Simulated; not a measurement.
Records of electronic-structure calculations.

```
AlRh (Pm-3m): phonons and vibrational spectra
1.0
     2.97193    0.00000    0.00000
     0.00000    2.97193    0.00000
     0.00000    0.00000    2.97193
Al Rh
1 1
Direct
  0.00000 0.00000 0.00000
  0.50000 0.50000 0.50000
# method: DFT PBEsol, scalar-relativistic, plane waves, PAW
# program: unnamed code
# settings of one run: cutoff 420 eV, 12×12×12 k-mesh, 4×4×4 q-mesh, Methfessel-Paxton occupations, smearing width 0.15 eV
# cost: 4 runs, 2 min in all on 4 threads of Arm Neoverse V2, shared host (the runs of this entry)
# notes: With no gap, or one that is small against the smearing, the frequencies hang on the k mesh and the smearing, most of all near Kohn anomalies. These are harmonic frequencies at zero temperature: anharmonic shifts, linewidths and thermal expansion are left out.
# space group after relaxation (within 0.01 Å): Pm-3m
# volume per atom: 13.1 Å³
# electronic character: no gap on this mesh
# highest optical mode at the zone centre (no LO-TO term): 288 cm⁻¹
# lowest optical zone-centre mode: 288 cm⁻¹
# lowest mode on the q mesh (acoustic modes at Γ apart): 97.0 cm⁻¹
# highest frequency on the path or at a solved wavevector: 413 cm⁻¹
# zero-point energy per atom: 44.1 meV
# heat capacity at 300 K: 22.2 J/(mol atoms K)
# vibrational entropy at 300 K: 25.0 J/(mol atoms K)
# Debye temperature (second moment): 468 K
# imaginary modes on the 4×4×4 q mesh: none
```

[Logs are printed without paths, hosts, clocks, repeated set-up lines and the standing remarks that a program may print on its own settings, such as how far it seeks lower states.]

[Hosts, paths, dates, database ids (printed as entryN), source tags and the programs' standing remarks are cut or masked in the printed files.]
